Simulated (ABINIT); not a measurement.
# LiF (P6_3mc): G0W0 with ABINIT, start to end, part 2 of 3

How does a plane-wave GW calculation on LiF (P6_3mc) run from the first input to the gap?

ABINIT 10.8.3; LDA and many-body steps on it, plane waves. Known limits of the many-body steps: not at the basis limit; coarse k mesh.

So far. Step 2 (Ground state): The gap is direct, at Γ.

## (3) Bands along the symmetry lines

Level of this step: DFT, LDA, plane waves, norm-conserving pseudopotentials (ABINIT).

Levels along a band path, at the cheap level, show where the edges lie and whether the meshes to come will hold them.

run.abi reads:

```
acell 3*1.0 Angstrom
rprim 
  3.060939817494 -0.000000000024 0.000000000000
  -1.530469908727 2.650851641417 0.000000000000
  0.000000000000 0.000000000000 4.807324570000
ntypat 2
znucl 3 9
natom 4
typat 1 1 2 2
xred 
  0.333333333333 0.666666666667 0.381154260000
  0.666666666667 0.333333333333 0.881154260000
  0.333333333333 0.666666666667 0.993843740000
  0.666666666667 0.333333333333 0.493843740000
pp_dirpath "pseudos"
pseudos "Li.upf, F.upf"
ecut 36
iscf -2
irdden 1
kptopt 0
nkpt 75
kpt 
  0.00000000 0.00000000 0.00000000
  0.06250000 0.00000000 0.00000000
  0.12500000 0.00000000 0.00000000
  0.18750000 0.00000000 0.00000000
  0.25000000 0.00000000 0.00000000
  0.31250000 0.00000000 0.00000000
  0.37500000 0.00000000 0.00000000
  0.43750000 0.00000000 0.00000000
  0.50000000 0.00000000 0.00000000
  0.47916667 0.04166667 0.00000000
  0.45833333 0.08333333 0.00000000
  0.43750000 0.12500000 0.00000000
  0.41666666 0.16666666 0.00000000
  0.39583333 0.20833333 0.00000000
  0.37500000 0.25000000 0.00000000
  0.35416666 0.29166666 0.00000000
  0.33333333 0.33333333 0.00000000
  0.29166666 0.29166666 0.00000000
  0.25000000 0.25000000 0.00000000
  0.20833333 0.20833333 0.00000000
  0.16666666 0.16666666 0.00000000
  0.12500000 0.12500000 0.00000000
  0.08333333 0.08333333 0.00000000
  0.04166667 0.04166667 0.00000000
  0.00000000 0.00000000 0.00000000
  0.00000000 0.00000000 0.06250000
  0.00000000 0.00000000 0.12500000
  0.00000000 0.00000000 0.18750000
  0.00000000 0.00000000 0.25000000
  0.00000000 0.00000000 0.31250000
  0.00000000 0.00000000 0.37500000
  0.00000000 0.00000000 0.43750000
  0.00000000 0.00000000 0.50000000
  0.06250000 0.00000000 0.50000000
  0.12500000 0.00000000 0.50000000
  0.18750000 0.00000000 0.50000000
  0.25000000 0.00000000 0.50000000
  0.31250000 0.00000000 0.50000000
  0.37500000 0.00000000 0.50000000
  0.43750000 0.00000000 0.50000000
  0.50000000 0.00000000 0.50000000
  0.47916667 0.04166667 0.50000000
  0.45833333 0.08333333 0.50000000
  0.43750000 0.12500000 0.50000000
  0.41666666 0.16666666 0.50000000
  0.39583333 0.20833333 0.50000000
  0.37500000 0.25000000 0.50000000
  0.35416666 0.29166666 0.50000000
  0.33333333 0.33333333 0.50000000
  0.29166666 0.29166666 0.50000000
  0.25000000 0.25000000 0.50000000
  0.20833333 0.20833333 0.50000000
  0.16666666 0.16666666 0.50000000
  0.12500000 0.12500000 0.50000000
  0.08333333 0.08333333 0.50000000
  0.04166667 0.04166667 0.50000000
  0.00000000 0.00000000 0.50000000
  0.50000000 0.00000000 0.50000000
  0.50000000 0.00000000 0.43750000
  0.50000000 0.00000000 0.37500000
  0.50000000 0.00000000 0.31250000
  0.50000000 0.00000000 0.25000000
  0.50000000 0.00000000 0.18750000
  0.50000000 0.00000000 0.12500000
  0.50000000 0.00000000 0.06250000
  0.50000000 0.00000000 0.00000000
  0.33333333 0.33333333 0.50000000
  0.33333333 0.33333333 0.43750000
  0.33333333 0.33333333 0.37500000
  0.33333333 0.33333333 0.31250000
  0.33333333 0.33333333 0.25000000
  0.33333333 0.33333333 0.18750000
  0.33333333 0.33333333 0.12500000
  0.33333333 0.33333333 0.06250000
  0.33333333 0.33333333 0.00000000
istwfk *1
nband 17
nbdbuf 2
tolwfr 1e-08
nstep 40
prtwf 0
prtvol 0
indata_prefix "in"
outdata_prefix "out"
tmpdata_prefix "tmp"
```

Run with:

```
$ OMP_NUM_THREADS=1 mpirun -n 4 abinit run.abi > log
```

Numbers of over 12 decimals in the logs are rounded to 6 here.

The log of the run:

```text
.Version 10.8.3 of ABINIT. v10.8.2 released Aug 2026.

 Symmetries : space group P6_3 m c (#186); Bravais hP (primitive hexag.)
[... echo of the input left out ...]
== DATASET  1 ==================================================================
-   mpi_nproc: 4, omp_nthreads: 1 (-1 if OMP is not activated)

--- !DatasetInfo
iteration_state: {dtset: 1, }
dimensions: {natom: 4, nkpt: 75, mband: 17, nsppol: 1, nspinor: 1, nspden: 1, mpw: 2751, }
cutoff_energies: {ecut:  36.0, pawecutdg:  -1.0, }
electrons: {nelect:   2.00000000E+01, charge:   0.00000000E+00, occopt:   1.00000000E+00, tsmear:   1.00000000E-02, }

 Real(R)+Recip(G) space primitive vectors, cartesian coordinates (Bohr,Bohr^-1):
 R(1)=  5.7843379  0.0000000  0.0000000  G(1)=  0.1728806  0.0998127  0.0000000
 R(2)= -2.8921690  5.0093836  0.0000000  G(2)=  0.0000000  0.1996254  0.0000000
 R(3)=  0.0000000  0.0000000  9.0845268  G(3)=  0.0000000  0.0000000  0.1100773
 Unit cell volume ucvol=  2.6323296E+02 bohr^3
 Angles (23,13,12)=  9.00000000E+01  9.00000000E+01  1.20000000E+02 degrees

 getcut: wavevector=  0.0000  0.0000  0.0000  ngfft=  32  32  50
         ecut(hartree)=     36.000   => boxcut(ratio)=   2.03775

--- Pseudopotential description ------------------------------------------------
- Li Generated using ONCVPSP code by D. R. Hamann
-  3.00000   3.00000  180309                  znucl, zion, pspdat
12 -1012 1 -1 1944                            pspcod,pspxc,lmax,lloc,mmax
     nproj     2     2     0
  pspatm : epsatm=    2.61415252
         --- l  ekb(1:nproj) -->
             0   -4.854561   -1.448487
             1   -2.179236   -0.444438
 pspatm: atomic psp has been read  and splines computed

- F Generated using ONCVPSP code by D. R. Hamann
-  9.00000   7.00000  201202                  znucl, zion, pspdat
12 -1012 2 -1 824                             pspcod,pspxc,lmax,lloc,mmax
     nproj     2     2     1
  pspatm : epsatm=    4.94580260
         --- l  ekb(1:nproj) -->
             0    6.487052    1.061847
[...]
2   -2.364936
 pspatm: atomic psp has been read  and splines computed

--------------------------------------------------------------------------------

================================================================================
 prteigrs : about to open file out_EIG
 Non-SCF case, kpt    1 (  0.00000  0.00000  0.00000), residuals and eigenvalues=
  4.89E-09  8.43E-10  2.28E-09  3.43E-09  5.02E-09  2.32E-09  6.09E-09  5.76E-09
  8.84E-09  8.23E-09  2.05E-09  7.52E-09  9.61E-09  3.28E-09  6.97E-09  1.36E-07
  1.58E-04
 -1.5411E+00 -1.5392E+00 -7.9874E-01 -7.8975E-01 -1.8464E-01 -1.1891E-01
 -1.1891E-01 -1.0671E-01 -1.0671E-01 -1.0110E-01  1.7925E-01  3.3405E-01
  4.5524E-01  5.7215E-01  5.7215E-01  6.1217E-01  6.1230E-01
 Non-SCF case, kpt    2 (  0.06250  0.00000  0.00000), residuals and eigenvalues=
[...]
Non-SCF case, kpt   74 (  0.33333  0.33333  0.06250), residuals and eigenvalues=
[...]
4.1763E-01  4.1763E-01  5.4441E-01  5.4441E-01  5.5800E-01
 Non-SCF case, kpt   75 (  0.33333  0.33333  0.00000), residuals and eigenvalues=
[...]
-1.5390E+00 -1.5390E+00 -7.9054E-01 -7.9054E-01 -1.8084E-01 -1.4613E-01
 -1.4613E-01 -1.4014E-01 -1.2425E-01 -1.2425E-01  3.3306E-01  3.7704E-01
  4.1922E-01  4.1922E-01  5.4276E-01  5.4276E-01  5.5523E-01

--- !ResultsGS
iteration_state: {dtset: 1, }
comment   : Summary of ground state results
lattice_vectors:
- [  5.7843379,  -0.0000000,   0.0000000, ]
- [ -2.8921690,   5.0093836,   0.0000000, ]
- [  0.0000000,   0.0000000,   9.0845268, ]
lattice_lengths: [   5.78434,    5.78434,    9.08453, ]
lattice_angles: [ 90.000,  90.000, 120.000, ] # degrees, (23, 13, 12)
lattice_volume:   2.6323296E+02
convergence: {deltae:  0.000E+00, res2:  0.000E+00, residm:  9.970E-09, diffor:  0.000E+00, }
etotal    :  -6.36546068E+01
entropy   :   0.00000000E+00
fermie    :  -1.01102758E-01
cartesian_stress_tensor: null
pressure_GPa: null
xred      :
- [  3.3333E-01,   6.6667E-01,   3.8115E-01, Li]
- [  6.6667E-01,   3.3333E-01,   8.8115E-01, Li]
- [  3.3333E-01,   6.6667E-01,   9.9384E-01,  F]
- [  6.6667E-01,   3.3333E-01,   4.9384E-01,  F]
cartesian_forces: null
force_length_stats: {min: null, max: null, mean: null, }

 Integrated electronic density in atomic spheres:
 ------------------------------------------------
 Atom  Sphere_radius  Integrated_density
[...]
================================================================================

 ----iterations are completed or convergence reached----

 Mean square residual over all n,k,spin=   41.789E-10; max=  99.698E-10
 reduced coordinates (array xred) for    4 atoms
[...]
0.333333333333      0.666666666667      0.993843740000
       0.666666666667      0.333333333333      0.493843740000

 cartesian coordinates (angstrom) at end:
    1      1.333e-11     1.767234     1.832332
    2      1.530470     0.883617     4.235995
    3      1.333e-11     1.767234     4.777729
    4      1.530470     0.883617     2.374067
 length scales=  1.889726125908  1.889726125908  1.889726125908 bohr
              =  1.000000000000  1.000000000000  1.000000000000 angstroms
 prteigrs : about to open file out_EIG
 Eigenvalues (hartree) for nkpt=  75  k points:
 kpt#   1, nband= 17, wtk=  1.00000, kpt=  0.0000  0.0000  0.0000 (reduced coord)
[...]
kpt#   2, nband= 17, wtk=  1.00000, kpt=  0.0625  0.0000  0.0000 (reduced coord)
[...]
kpt#   3, nband= 17, wtk=  1.00000, kpt=  0.1250  0.0000  0.0000 (reduced coord)
[...]
kpt#  74, nband= 17, wtk=  1.00000, kpt=  0.3333  0.3333  0.0625 (reduced coord)
[...]
0.55800
 kpt#  75, nband= 17, wtk=  1.00000, kpt=  0.3333  0.3333  0.0000 (reduced coord)
  -1.53899   -1.53899   -0.79054   -0.79054   -0.18084   -0.14613   -0.14613   -0.14014
  -0.12425   -0.12425    0.33306    0.37704    0.41922    0.41922    0.54276    0.54276
   0.55523

== END DATASET(S) ==============================================================
================================================================================

 -outvars: echo values of variables after computation  --------
            nband          17
             nkpt          75
          spgroup         186
 [... the other variables as echoed above ...]

 Calculation completed.
```

Elapsed: 9.9 s, on 4 MPI ranks of Arm Neoverse V1, shared host; peak memory 0.29 GiB.

Numbers from this step:

| Item | Value |
| --- | --- |
| gap | 7.629 eV |
| k of the valence top | 0, 0, 0 |
| k of the conduction bottom | 0, 0, 0 |
| least direct gap | 7.629 eV |

The gap is 7.629 eV, as in the run before at this level.

The electronic bands at the labelled points (eV, zero at the top of the highest filled band):

| point | band 7 | band 8 | band 9 | band 10 | band 11 | band 12 | band 13 | band 14 |
| --- | --- | --- | --- | --- | --- | --- | --- | --- |
| Γ | -0.48 | -0.15 | -0.15 | 0.00 | 7.63 | 11.84 | 15.14 | 18.32 |
| halfway | -0.79 | -0.77 | -0.27 | -0.19 | 8.94 | 12.45 | 14.60 | 16.53 |
| M | -1.07 | -1.05 | -0.57 | -0.40 | 10.99 | 11.95 | 14.71 | 14.79 |
| halfway | -1.26 | -0.79 | -0.73 | -0.50 | 11.35 | 12.39 | 14.38 | 14.77 |
| K | -1.23 | -1.06 | -0.63 | -0.63 | 11.81 | 13.01 | 14.16 | 14.16 |
| halfway | -0.92 | -0.62 | -0.43 | -0.24 | 9.34 | 12.53 | 14.97 | 15.76 |
| Γ | -0.48 | -0.15 | -0.15 | 0.00 | 7.63 | 11.84 | 15.14 | 18.32 |
| halfway | -0.44 | -0.37 | -0.20 | -0.20 | 8.10 | 10.87 | 16.01 | 18.35 |
| A | -0.32 | -0.32 | -0.32 | -0.32 | 9.31 | 9.31 | 17.41 | 17.41 |
| halfway | -0.58 | -0.58 | -0.53 | -0.53 | 10.03 | 10.03 | 16.03 | 16.03 |
| L | -0.73 | -0.73 | -0.59 | -0.59 | 10.93 | 10.93 | 14.71 | 14.71 |
| halfway | -1.07 | -1.07 | -0.44 | -0.44 | 11.42 | 11.42 | 14.18 | 14.18 |
| H | -1.37 | -1.37 | -0.39 | -0.39 | 12.26 | 12.26 | 13.26 | 13.26 |
| halfway | -0.78 | -0.78 | -0.46 | -0.46 | 10.28 | 10.28 | 15.70 | 15.70 |
| A | -0.32 | -0.32 | -0.32 | -0.32 | 9.31 | 9.31 | 17.41 | 17.41 |
| jump to L | -0.73 | -0.73 | -0.59 | -0.59 | 10.93 | 10.93 | 14.71 | 14.71 |
| halfway | -0.96 | -0.90 | -0.50 | -0.49 | 10.94 | 11.39 | 14.66 | 14.94 |
| M | -1.07 | -1.05 | -0.57 | -0.40 | 10.99 | 11.95 | 14.71 | 14.79 |
| jump to H | -1.37 | -1.37 | -0.39 | -0.39 | 12.26 | 12.26 | 13.26 | 13.26 |
| halfway | -1.31 | -1.24 | -0.50 | -0.50 | 11.93 | 12.72 | 13.66 | 13.66 |
| K | -1.23 | -1.06 | -0.63 | -0.63 | 11.81 | 13.01 | 14.16 | 14.16 |

## (4) Empty states on the mesh, 3×3×2 mesh, 30 bands

The sums over transitions need many empty states on a uniform mesh; this step solves for them.

run.abi reads:

```
acell 3*1.0 Angstrom
rprim 
  3.060939817494 -0.000000000024 0.000000000000
  -1.530469908727 2.650851641417 0.000000000000
  0.000000000000 0.000000000000 4.807324570000
ntypat 2
znucl 3 9
natom 4
typat 1 1 2 2
xred 
  0.333333333333 0.666666666667 0.381154260000
  0.666666666667 0.333333333333 0.881154260000
  0.333333333333 0.666666666667 0.993843740000
  0.666666666667 0.333333333333 0.493843740000
pp_dirpath "pseudos"
pseudos "Li.upf, F.upf"
ecut 36
ngkpt 3 3 2
nshiftk 1
shiftk 0 0 0
kptopt 1
chksymbreak 0
iscf -2
irdden 1
istwfk *1
nband 30
nbdbuf 4
tolwfr 1e-09
nstep 60
prtvol 0
indata_prefix "in"
outdata_prefix "out"
tmpdata_prefix "tmp"
```

The log of the run:

```text
.Version 10.8.3 of ABINIT. v10.8.2 released Aug 2026.

 Symmetries : space group P6_3 m c (#186); Bravais hP (primitive hexag.)
[... echo of the input left out ...]
== DATASET  1 ==================================================================
-   mpi_nproc: 4, omp_nthreads: 1 (-1 if OMP is not activated)

--- !DatasetInfo
iteration_state: {dtset: 1, }
dimensions: {natom: 4, nkpt: 6, mband: 30, nsppol: 1, nspinor: 1, nspden: 1, mpw: 2730, }
cutoff_energies: {ecut:  36.0, pawecutdg:  -1.0, }
electrons: {nelect:   2.00000000E+01, charge:   0.00000000E+00, occopt:   1.00000000E+00, tsmear:   1.00000000E-02, }

 Real(R)+Recip(G) space primitive vectors, cartesian coordinates (Bohr,Bohr^-1):
 R(1)=  5.7843379  0.0000000  0.0000000  G(1)=  0.1728806  0.0998127  0.0000000
 R(2)= -2.8921690  5.0093836  0.0000000  G(2)=  0.0000000  0.1996254  0.0000000
 R(3)=  0.0000000  0.0000000  9.0845268  G(3)=  0.0000000  0.0000000  0.1100773
 Unit cell volume ucvol=  2.6323296E+02 bohr^3
 Angles (23,13,12)=  9.00000000E+01  9.00000000E+01  1.20000000E+02 degrees

 getcut: wavevector=  0.0000  0.0000  0.0000  ngfft=  32  32  50
         ecut(hartree)=     36.000   => boxcut(ratio)=   2.03775

--- Pseudopotential description ------------------------------------------------
- Li Generated using ONCVPSP code by D. R. Hamann
-  3.00000   3.00000  180309                  znucl, zion, pspdat
12 -1012 1 -1 1944                            pspcod,pspxc,lmax,lloc,mmax
     nproj     2     2     0
  pspatm : epsatm=    2.61415252
         --- l  ekb(1:nproj) -->
             0   -4.854561   -1.448487
             1   -2.179236   -0.444438
 pspatm: atomic psp has been read  and splines computed

- F Generated using ONCVPSP code by D. R. Hamann
-  9.00000   7.00000  201202                  znucl, zion, pspdat
12 -1012 2 -1 824                             pspcod,pspxc,lmax,lloc,mmax
     nproj     2     2     1
  pspatm : epsatm=    4.94580260
         --- l  ekb(1:nproj) -->
             0    6.487052    1.061847
[...]
2   -2.364936
 pspatm: atomic psp has been read  and splines computed

--------------------------------------------------------------------------------

================================================================================
 prteigrs : about to open file out_EIG
 Non-SCF case, kpt    1 (  0.00000  0.00000  0.00000), residuals and eigenvalues=
  1.64E-10  1.54E-10  6.35E-10  6.07E-10  2.95E-10  2.17E-10  8.06E-10  5.94E-11
  2.59E-10  1.90E-10  1.59E-10  4.69E-10  7.44E-10  2.04E-10  2.23E-10  1.32E-10
  3.16E-10  2.73E-10  3.53E-10  2.18E-10  7.78E-10  1.04E-10  3.94E-10  2.43E-10
  6.53E-10  7.30E-10  8.80E-10  1.34E-06  6.20E-08  4.62E-05
 -1.5411E+00 -1.5392E+00 -7.9874E-01 -7.8975E-01 -1.8464E-01 -1.1891E-01
 -1.1891E-01 -1.0671E-01 -1.0671E-01 -1.0110E-01  1.7925E-01  3.3405E-01
  4.5524E-01  5.7215E-01  5.7215E-01  6.1217E-01  6.1217E-01  6.3686E-01
  7.6606E-01  7.9111E-01  7.9111E-01  8.9303E-01  8.9303E-01  9.2429E-01
  1.0462E+00  1.0462E+00  1.0512E+00  1.1316E+00  1.1426E+00  1.1427E+00
 prteigrs : prtvol=0 or 1, do not print more k-points.

--- !ResultsGS
iteration_state: {dtset: 1, }
comment   : Summary of ground state results
lattice_vectors:
- [  5.7843379,  -0.0000000,   0.0000000, ]
- [ -2.8921690,   5.0093836,   0.0000000, ]
- [  0.0000000,   0.0000000,   9.0845268, ]
lattice_lengths: [   5.78434,    5.78434,    9.08453, ]
lattice_angles: [ 90.000,  90.000, 120.000, ] # degrees, (23, 13, 12)
lattice_volume:   2.6323296E+02
convergence: {deltae:  0.000E+00, res2:  0.000E+00, residm:  9.913E-10, diffor:  0.000E+00, }
etotal    :  -6.36546068E+01
entropy   :   0.00000000E+00
fermie    :  -1.01102758E-01
cartesian_stress_tensor: null
pressure_GPa: null
xred      :
- [  3.3333E-01,   6.6667E-01,   3.8115E-01, Li]
- [  6.6667E-01,   3.3333E-01,   8.8115E-01, Li]
- [  3.3333E-01,   6.6667E-01,   9.9384E-01,  F]
- [  6.6667E-01,   3.3333E-01,   4.9384E-01,  F]
cartesian_forces: null
force_length_stats: {min: null, max: null, mean: null, }

 Integrated electronic density in atomic spheres:
 ------------------------------------------------
 Atom  Sphere_radius  Integrated_density
[...]
================================================================================

 ----iterations are completed or convergence reached----

 Mean square residual over all n,k,spin=   36.784E-11; max=  99.127E-11
 reduced coordinates (array xred) for    4 atoms
[...]
0.333333333333      0.666666666667      0.993843740000
       0.666666666667      0.333333333333      0.493843740000

 cartesian coordinates (angstrom) at end:
    1      1.333e-11     1.767234     1.832332
    2      1.530470     0.883617     4.235995
    3      1.333e-11     1.767234     4.777729
    4      1.530470     0.883617     2.374067
 length scales=  1.889726125908  1.889726125908  1.889726125908 bohr
              =  1.000000000000  1.000000000000  1.000000000000 angstroms
 prteigrs : about to open file out_EIG
 Eigenvalues (hartree) for nkpt=   6  k points:
 kpt#   1, nband= 30, wtk=  0.05556, kpt=  0.0000  0.0000  0.0000 (reduced coord)
  -1.54113   -1.53923   -0.79874   -0.78975   -0.18464   -0.11891   -0.11891   -0.10671
  -0.10671   -0.10110    0.17925    0.33405    0.45524    0.57215    0.57215    0.61217
   0.61217    0.63686    0.76606    0.79111    0.79111    0.89303    0.89303    0.92429
   1.04621    1.04621    1.05123    1.13156    1.14260    1.14266
 prteigrs : prtvol=0 or 1, do not print more k-points.

== END DATASET(S) ==============================================================
================================================================================

 -outvars: echo values of variables after computation  --------
            nband          30
             nkpt           6
          spgroup         186
 [... the other variables as echoed above ...]

 Calculation completed.
```

Wall time 3.5 s (4 MPI ranks); peak memory 0.24 GiB; 13 s of CPU time.

This step gave:

```
gap                                                           : 7.629 eV
k of the valence top                                          : 0, 0, 0
k of the conduction bottom                                    : 0, 0, 0
least direct gap                                              : 7.629 eV
k points computed                                             : 6
lowest point of the top converged band, above the valence top : 31.22 eV
```

On this mesh the gap is 7.629 eV.

[end of part 2 of 3]

[Paths, hosts, dates, memory and timing lines, banners, echoed tables and standing remarks are left out of the program output.]

[Logs are printed without paths, hosts, clocks, repeated set-up lines and the standing remarks that a program may print on its own settings, such as how far it seeks lower states.]

[Runs of the session that timed out or met a known fault of the program may be left out.]

[Hosts, paths, dates, database ids (printed as entryN), source tags and the programs' standing remarks are cut or masked in the printed files.]

[G0W0 gaps are taken among the corrected bands and points alone; a level outside them can change the order at an edge.]

[Where the unnamed code stands beside ABINIT at settings called matched, ABINIT's density can come from a denser mesh and the files from another edition; pairs whose starting gaps differed by over 0.03 eV were left out, so agreement reads better than it is.]
